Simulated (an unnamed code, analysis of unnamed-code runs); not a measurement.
# Si (Fd-3m):N_Si, energy along the line between two charge states (0/−1)

How strongly does a change of charge at N_Si couple to the lattice of Si (Fd-3m)? We take a cell of 216 host atoms with 1 Si taken out and 1 N put in, with the states relaxed beforehand.

Program: the unnamed code. Level of theory: plane-wave PAW DFT, r2SCAN; two charge states of a defect supercell on the line between their minima, with what follows for optical transitions and capture. Results are calculated unless marked as measured.

## Step 1: The starting structure

The cell holds 216 atoms: 215 Si and 1 N. Cell: a = 16.333 Å, b = 16.333 Å, c = 16.333 Å, α = 90.0°, β = 90.0°, γ = 90.0°. It derives from Si (space group Fd-3m). Nearest the centre at fractional (0.417, 0.417, 0.417): N109 at 0.00 Å, Si106 at 2.03 Å, Si107 at 2.03 Å, Si108 at 2.03 Å, Si105 at 2.03 Å, Si110 at 3.73 Å, Si111 at 3.73 Å, Si112 at 3.73 Å. The cell carries charge −1.

Known beforehand: the electronic dielectric constant, 13.32, and the static one, 13.32, computed on the host (DFPT, PBEsol, on the r2SCAN cell), and a cell off the functional's own equilibrium shifts the ionic part.

The cell's shortest repeat is 16.3 Å.

Found beforehand by place-levels on the two relaxed states: the level (0/−1) lies 0.59 eV above the valence top of a gap of 0.77 eV (r2SCAN).

## Step 2: Charge −1 at its own minimum

This point is the zero of the line: the relaxed structure of the state that holds the electron.

cc0.qm1.l0/input.yaml

```yaml
crystal:
  lattice:
    - [16.33273869, 0.0, 0.0]
    - [0.0, 16.33273869, 0.0]
    - [0.0, 0.0, 16.33273869]
  atoms:
    - { symbol: Si, position: [7.827244e-05, 0.00010696967, 3.790615e-05] }
    - { symbol: Si, position: [0.00040117897, 0.16708878437, 0.16702929001] }
    - { symbol: Si, position: [0.1670737404, 0.0004279582, 0.16702921094] }
    - { symbol: Si, position: [0.16707261288, 0.16708947961, 0.00036346147] }
    - { symbol: Si, position: [0.08352944306, 0.08354601846, 0.08347891076] }
    - { symbol: Si, position: [0.08431214116, 0.25042694174, 0.25037057309] }
    - { symbol: Si, position: [0.25040897944, 0.08432976828, 0.25036785198] }
    - { symbol: Si, position: [0.25040426912, 0.25043037257, 0.08427013187] }
    - { symbol: Si, position: [0.00070458788, 0.00072955962, 0.33360185488] }
    - { symbol: Si, position: [0.00024433519, 0.16697108561, 0.49979599248] }
    - { symbol: Si, position: [0.16693720087, 0.00026641116, 0.49979196352] }
    - { symbol: Si, position: [0.16973763469, 0.169749069, 0.33378377534] }
    - { symbol: Si, position: [0.08492398208, 0.0849527825, 0.41641825218] }
    - { symbol: Si, position: [0.08377520812, 0.25027110433, 0.58297318448] }
    - { symbol: Si, position: [0.25025030767, 0.08380122773, 0.58296071844] }
    - { symbol: Si, position: [0.25502978248, 0.25505209262, 0.41616719616] }
    - { symbol: Si, position: [-2.843893e-05, -2.62353e-06, 0.66629806556] }
    - { symbol: Si, position: [-2.316948e-05, 0.16692431726, 0.83324141955] }
    - { symbol: Si, position: [0.16690878307, -6.26689e-06, 0.8332346031] }
    - { symbol: Si, position: [0.16674090907, 0.16676360436, 0.66647629401] }
    - { symbol: Si, position: [0.08336392904, 0.08338643391, 0.74984469367] }
    - { symbol: Si, position: [0.08356698543, 0.25033396046, 0.91668696881] }
    - { symbol: Si, position: [0.25031102357, 0.08359183808, 0.91668280153] }
    - { symbol: Si, position: [0.25024874206, 0.25026613948, 0.74944616872] }
    - { symbol: Si, position: [0.00070614388, 0.33367262689, 0.00066928078] }
    - { symbol: Si, position: [0.00023776589, 0.49985693792, 0.16690603367] }
    - { symbol: Si, position: [0.16972657482, 0.33385088804, 0.16969134906] }
    - { symbol: Si, position: [0.16694387553, 0.4998598924, 0.00020299251] }
    - { symbol: Si, position: [0.08492565029, 0.41649912148, 0.08489046239] }
    - { symbol: Si, position: [0.08377760935, 0.58303776543, 0.25019484411] }
[... 78 lines left out ...]
    - { symbol: "N", position: [0.41663967042, 0.41660771967, 0.41657942546] }
[... 101 lines left out ...]
    - { symbol: Si, position: [0.83327344688, 0.66637287469, 0.8332332831] }
    - { symbol: Si, position: [0.83327854043, 0.83330710643, 0.6663042126] }
    - { symbol: Si, position: [0.74988773393, 0.7499206744, 0.74985206834] }
    - { symbol: Si, position: [0.74981036683, 0.91665452319, 0.91658670575] }
    - { symbol: Si, position: [0.91663065821, 0.74983330898, 0.91658047251] }
    - { symbol: Si, position: [0.91662691025, 0.91665031105, 0.74976544973] }
  host:
    repeats: [3, 3, 3]
    atoms:
      - { symbol: Si, position: [0.0, 0.0, 0.0] }
      - { symbol: Si, position: [0.0, 0.5, 0.5] }
      # ... 6 more atoms of the perfect host
total_charge: -1
basis:
  ecutwfc: 500
  xc_grid: 2
hamiltonian:
  xc: r2scan
kpoints:
  mp_grid: { grid: [1, 1, 1] }
scf:
  occupations: { method: fermi_dirac, width: 0.01 }
  max_iter: 60
output:
  forces: true
  charged_corrections:
    epsilon: 13.32
    static_epsilon: 13.32
    defect_position: [0.416667, 0.416667, 0.416667]
  eigenvalues: true
checkpoint:
  read: "../qm1.relax_smeared.run"
  write: "../cc0.qm1.l0.run"
  compress: false
  write_wavefunctions: false
  write_every: 100000
```

Launch:

```
> dft run input.yaml --threads 12 --pin off --max-ram 56524MiB --backend cuda --events-out ev --progress --plain --runs-dir out
```

Log:

```text
Warning: at least one further symmetry operation maps every atom of the structure, as the run holds it, onto an atom to within 3.97e-5 (fractional), and is not used: no operation is sought that the at [...]
Engine: dft, aarch64-unknown-linux-gnu
[...]
Pseudopotential: Si, paw, valence charge 4, recommended cutoff 500 eV (meta_gga), Si.paw
Pseudopotential: N, paw, valence charge 5, recommended cutoff 500 eV (meta_gga), N.paw
Functional definition: r2SCAN
[...]
Crystal: 216 atoms, lattice volume = 4356.894 Å³
Basis set: ecut = 500 eV, 110699 PW (Γ), exchange–correlation on 240×240×240 points (8 copies of the dense FFT grid, shifted against one another)
Bands: 649, of which v1, the nominal top of the filled ones, is band 433 counted from 1 (432 counted from 0)
[...]
Space group: P1 (ITA 1), of the structure as read, at distance tolerance 1.6e-4 Å
k-points: 1
[...]
Functional: x = r2scan, c = r2scan; τ floored in thin density (d = 2e-4 eV/Å³)
SCF iter   1: F=—  HF=-137773.101255 eV  |F-HF|=—  |Δ(HF+E_count)|=         —  Δρ=4.21e-7  dr2=8.39e-9  dr2_τ=8.97e-11  ethr=3.07e-12  ⟨swp⟩=3.0  Hψ=1526  notcnv=0
preconditioner: auto → Resta (q_TF=auto, 2.084 Å⁻¹)  ε∞=4.9  [insulator: Δε(μ)=0.407 eV  Ē_g=8.348 eV  σ=0.010 eV  W_gap=1.00  n_scr=690 (ndim 8)  ℏωp=16.5 eV  f_vac=0.000  D(μ)=0.00/eV (n_scr^D=0)  ε [...]
SCF iter   2: F=-137773.101255 eV  HF=-137773.101255 eV  |F-HF|=2.91e-9  |Δ(HF+E_count)|=   4.57e-9  Δρ=2.73e-7  dr2=3.70e-9  dr2_τ=3.34e-11  ethr=1.00e-12  ⟨swp⟩=3.0  Hψ=1087  notcnv=0
SCF 1 converged in 2 iterations: F = -137773.101255 eV  dr2 = 3.70e-9
[...]
SCF converged after 2 iterations
Free energy (F): -137773.101255 eV
[...]
Fermi energy:    6.745875 eV
--- Per-component energies (eV) ---
[...]
```

Run time: 2.8 s. Hardware: 1 × NVIDIA GB200 with 12 threads of Arm Neoverse V2, shared host; peak memory 2.6 GiB; 5.9 s of CPU time.

## Step 3: Single points along the line

The two minima differ in many coordinates; the straight line between them reduces these to one, along which both energy curves can be drawn. Points beyond both ends test how harmonic the wells are.

Structures on the straight line R(λ) = R₀ + λ (R₁ − R₀), with the centre of mass held: λ = 0 is the minimum of charge −1, λ = 1 that of charge 0. Each run starts from a saved state.

One of them, charge 0, moment 1, at λ = -0.4:

cc0.q0_M1.lm0.4/input.yaml differs from cc0.qm1.l0/input.yaml in the positions (at λ = -0.4) and in:

```yaml
magnetization:
  spin_polarized: true
  initial_magnetization: 1
  spin_locking: { lock_magnetization: hard }
output:
  forces: true
  charged_corrections:
    epsilon: 13.32
    static_epsilon: 13.32
    defect_position: [0.416667, 0.416667, 0.416667]
checkpoint:
  read: "../q0_M1.relax_smeared.run"
  write: "../cc0.q0_M1.lm0.4.run"
  compress: false
  write_wavefunctions: false
  write_every: 100000
```

Left out against it: total_charge.

Log:

```text
Warning: This run holds its total moment fixed (magnetization.spin_locking.lock_magnetization: hard) and mixes its density by anderson or broyden (scf.mixing.algorithm, typed or taken by auto). Slabs  [...]
Warning: checkpoint.read: the run can stay near the saved state's solution: 216 site(s) moved relative to the saved geometry (max |Δs| = 1.415e-3 fractional); the SCF starts from the saved state under [...]
[...]
k-points: 1
[...]
SCF iter   1: F=—  HF=-137779.615746 eV  |F-HF|=—  |Δ(HF+E_count)|=         —  Δρ=3.74e-4 (↑3.69e-4 ↓3.74e-4)  dr2=2.49e-2  dr2_τ=3.73e-4  dr2_m=5.32e-6  M=1.000 μB ∫|m|=1.271 μB  β_m=1.20  ethr=2.90e [...]
[...]
SCF 1 converged in 10 iterations: F = -137779.621237 eV  dr2 = 1.76e-8
[...]
SCF converged after 10 iterations
[...]
```

Run time: 6.7 s. Hardware: 1 × NVIDIA GB200 with 12 threads; peak memory 2.8 GiB; 15 s of CPU time.

One of them, charge −1, at λ = -0.4:

The input cc0.qm1.lm0.4/input.yaml has the atoms of cc0.q0_M1.lm0.4/input.yaml; these sections differ:

```yaml
total_charge: -1
checkpoint:
  read: "../qm1.relax_smeared.run"
  write: "../cc0.qm1.lm0.4.run"
  compress: false
  write_wavefunctions: false
  write_every: 100000
```

Left out against it: magnetization.

Log:

```text
[...]
Crystal: 216 atoms, lattice volume = 4356.894 Å³
Basis set: ecut = 500 eV, 110699 PW (Γ), exchange–correlation on 240×240×240 points (8 copies of the dense FFT grid, shifted against one another)
Bands: 649, of which v1, the nominal top of the filled ones, is band 433 counted from 1 (432 counted from 0)
[...]
SCF iter   5: F=—  HF=-137773.097478 eV  |F-HF|=—  |Δ(HF+E_count)|=   5.50e-7  Δρ=4.94e-6  dr2=1.74e-6  dr2_τ=1.52e-7  ethr=3.32e-10  ⟨swp⟩=3.0  Hψ=1119  notcnv=0
SCF iter   6: F=-137773.097478 eV  HF=-137773.097478 eV  |F-HF|=3.37e-8  |Δ(HF+E_count)|=   1.60e-7  Δρ=1.18e-6  dr2=7.47e-8  dr2_τ=3.97e-9  ethr=1.15e-11  ⟨swp⟩=7.0  Hψ=2350  notcnv=0
SCF 1 converged in 6 iterations: F = -137773.097478 eV  dr2 = 7.47e-8
[...]
SCF converged after 6 iterations
[...]
--- Band table (eV) ---
[...]
```

It took 4.2 s on 1 × NVIDIA GB200 with 12 threads; peak memory 2.1 GiB.

All points, each state counted from its own lowest energy (eV):

| λ | Q (amu½ Å) | charge 0, moment 1 | charge −1 |
| --- | --- | --- | --- |
| -0.4 | -0.175 | 0.0484 | 0.0038 |
| 0 | 0.000 | 0.0246 | 0.0000 |
| 0.5 | 0.219 | 0.0061 | 0.0062 |
| 1 | 0.439 | 0.0000 | 0.0244 |
| 1.4 | 0.614 | 0.0039 | 0.0475 |

The 10 points took 53 s together, 4.3 s each at the median.

On a common scale the upper curve is charge 0 with an electron at the conduction bottom, so its minimum is set 0.18 eV (gap less level) over that of charge −1.

## Step 4: Analysis of the line

Each curve is fitted by a parabola E = ½ Ω² Q² through its own minimum; ħΩ is the phonon energy of the one effective mode and S = relaxation energy / ħΩ its Huang–Rhys factor.

ΔQ = 0.439 amu½ Å, ΔR = 0.083 Å, so the mode's mass is 28.1 amu.

| state | ħΩ (meV) | relaxation energy (eV) | S | largest miss of the parabola (meV) |
| --- | --- | --- | --- | --- |
| charge 0, moment 1 | 32.7 | 0.025 | 0.75 | 0.1 |
| charge −1 | 32.5 | 0.024 | 0.75 | 0.1 |

Move from the lower to the upper state's minimum by atom:

| atom | x (Å) | y (Å) | z (Å) | size |
| --- | --- | --- | --- | --- |
| Si86 | -0.0160 | -0.0060 | 0.0050 | 0.0178 |
| Si40 | -0.0050 | 0.0060 | -0.0150 | 0.0169 |
| Si110 | 0.0160 | 0.0050 | 0.0050 | 0.0175 |
| Si88 | 0.0050 | -0.0050 | -0.0160 | 0.0175 |
| Si39 | -0.0050 | -0.0160 | 0.0050 | 0.0175 |
| Si112 | 0.0060 | 0.0060 | 0.0150 | 0.0172 |
| Si102 | -0.0150 | 0.0050 | -0.0050 | 0.0166 |
| Si31 | -0.0060 | 0.0150 | -0.0060 | 0.0172 |
| Si16 | -0.0060 | -0.0060 | 0.0150 | 0.0172 |
| Si103 | 0.0050 | -0.0150 | -0.0050 | 0.0166 |
| Si78 | 0.0150 | -0.0060 | -0.0060 | 0.0172 |
| Si111 | 0.0050 | 0.0150 | 0.0050 | 0.0166 |

## Step 5: Vertical changes of charge, corrected

In an optical transition the ions can't follow, so only the electrons screen the change of charge; place-levels corrects the end points with that in mind.

cc0.vertical.yaml

```yaml
host:
  run: host.point.run
states: [q0_M1.point.run, qm1.point.run, qm1_M2.point.run]
geometry_from:
  q0_M1.point.run: q0_M1.relax_smeared.run
  qm1.point.run: qm1.relax_smeared.run
  qm1_M2.point.run: qm1_M2.relax_smeared.run
  cc0.q0_M1.l1.run: q0_M1.relax_smeared.run
  cc0.qm1.l0.run: qm1.relax_smeared.run
chemical_potentials:
  Si:
    energy: -639.066011
    dataset: "<sha256 of the dataset>"
  "N":
    energy: -384.812052
    dataset: "<sha256 of the dataset>"
epsilon: 13.32
static_epsilon: 13.32
vertical:
  - { from: cc0.q0_M1.l1.run, to: cc0.qm1.l1.run, alignment: { sites: { defect_position: [0.416667, 0.416667, 0.416667] } } }
  - { from: cc0.qm1.l0.run, to: cc0.q0_M1.l0.run, alignment: { sites: { defect_position: [0.416667, 0.416667, 0.416667] } } }
```

Launch:

```
> dft place-levels cc0.vertical.yaml -- --threads 12 --pin off --max-ram 56524MiB --backend cuda --max-vram 157GiB
```

Log:

```text
[... repeated set-up lines and file paths are left out, and long positions are rounded to six places ...]
(0/-1) 0.589 eV above the valence edge, 0.178 eV under the conduction edge
formation energy of charge 0: +1.542 eV with the Fermi level at the valence edge
formation energy of charge -1: +2.131 eV with the Fermi level at the valence edge
vertical 0 to -1: -0.154 eV against the conduction edge, +0.612 eV against the valence edge
  from vertical[0].from (cc0.q0_M1.l1.run) to vertical[0].to (cc0.qm1.l1.run): correction +0.104 eV (with +0.000 eV of the moments' energy among images, +0.000 omitted), at epsilon 13.32; [...]
  one-particle level at charge 0: +0.525 eV over the valence edge, correction +0.021 eV
  of that level: its mesh has one k-point along a cell vector, or a list of points, so that it can be tenths of an eV off: output.eigenstates.nscf_kmesh removes part of the error, and two divisions an axis in kpoints.mp_grid remove most of it
  one-particle level at charge -1: +0.697 eV over the valence edge, correction +0.187 eV
[...]
one-particle level at charge -1: +0.651 eV over the valence edge, correction +0.188 eV
[...]
one-particle level at charge 0: +0.475 eV over the valence edge, correction +0.021 eV
[...]
edges by r2scan, gap 0.767 eV; the host is sampled to repeats of 16.33 Å
  the defect's cells are sampled to repeats of 16.33 Å, like sampling
  charge 0: +0.000 eV for its dipole among its images, +0.000 omitted
  charge -1: -137772.9963 eV with its correction of +0.105 eV, at epsilon 13.32, aligned at sites: -0.0110 eV, mean over 93 atomic sites at or beyond 8.17 Å from the defect at [0.4167, 0.4167, 0.4167], with +0.000000 for the charge's moments and without [...]
  charge -1: states[2] (qm1_M2.point.run) stands 0.334 eV higher, with a moment of 2.00 μB against 0.00
  states[2] (qm1_M2.point.run): levels filled in part (TS 0.019 eV): its energy is of no whole electron's
  of states[0] (q0_M1.point.run): its only k-point is the zone centre, where a defect's energies can be off by tenths of an eV or more: see "From the zone centre to a mesh" in the quickstart; stability_check_not_made
  of states[1] (qm1.point.run): how wide its charge is, is not read beside other atoms or cores, and a band state would take no correction. [...]
```

Run time: 1 s. Hardware: 12 threads.

Vertical changes of charge, corrected (eV). The first two columns give the cost with the electron taken from or given to that edge; the vertical level is the first column, with its sign turned where an electron leaves. One-particle levels count from the valence top, with their correction in brackets; a star marks one that the program finds not clear of the host's bands.

| charges | cost, electron at the valence top | cost, electron at the conduction bottom | correction | one-particle level, first charge | second charge |
| --- | --- | --- | --- | --- | --- |
| 0 to −1 | 0.61 | -0.15 | 0.10 | 0.53 (+0.02) | 0.70 (+0.19) |
| −1 to 0 | -0.56 | 0.20 | -0.10 | 0.65 (+0.19) | 0.47 (+0.02) |

## Step 6: Outcome

```
level (0/minus 1) above the valence top : 0.59 eV
ΔQ                                      : 0.44 amu½ Å
relaxation energy of charge 0           : 0.02 eV
relaxation energy of charge minus 1     : 0.02 eV
effective phonon of charge minus 1      : 32 meV
Huang–Rhys factor of charge minus 1     : 0.8
vertical level, 0 to minus 1            : 0.61 eV above the valence top
vertical level, minus 1 to 0            : 0.56 eV above the valence top
```

**Reading.** A change of charge 0/−1 moves the atoms by ΔQ = 0.44 amu½ Å and the cell's lattice takes up 0.02 eV (charge 0) and 0.02 eV (charge −1). From the lower to the upper state's minimum the largest moves are about 0.02 Å, by 12 Si atoms at least, 3.7 Å from the defect's centre. From the cell's curves alone, an electron falling from the conduction bottom emits at 0.15 eV, and lifting it back takes 0.20 eV. For 0 to −1, the corrected one-particle levels (0.53 and 0.70 eV) miss the vertical level from total energies (0.61 eV) by up to 0.09 eV, so the generalised Koopmans condition holds within the error of the corrections. For −1 to 0, the corrected one-particle levels (0.65 and 0.47 eV) miss the vertical level from total energies (0.56 eV) by up to 0.09 eV, so the generalised Koopmans condition holds within the error of the corrections. The runs told in this session's steps took 55 s of wall time together, on 12 threads and a GPU. Keep in mind: r2SCAN makes the gap too small and tends to spread out bound carriers.

[Logs are printed without paths, hosts, clocks, repeated set-up lines and the standing remarks that a program may print on its own settings, such as how far it seeks lower states.]

[Hosts, paths, dates, database ids (printed as entryN), source tags and the programs' standing remarks are cut or masked in the printed files.]

[For some hosts the program warned that the k-mesh of the response run may be too coarse for force constants and the static dielectric constant; such warnings are not shown here.]
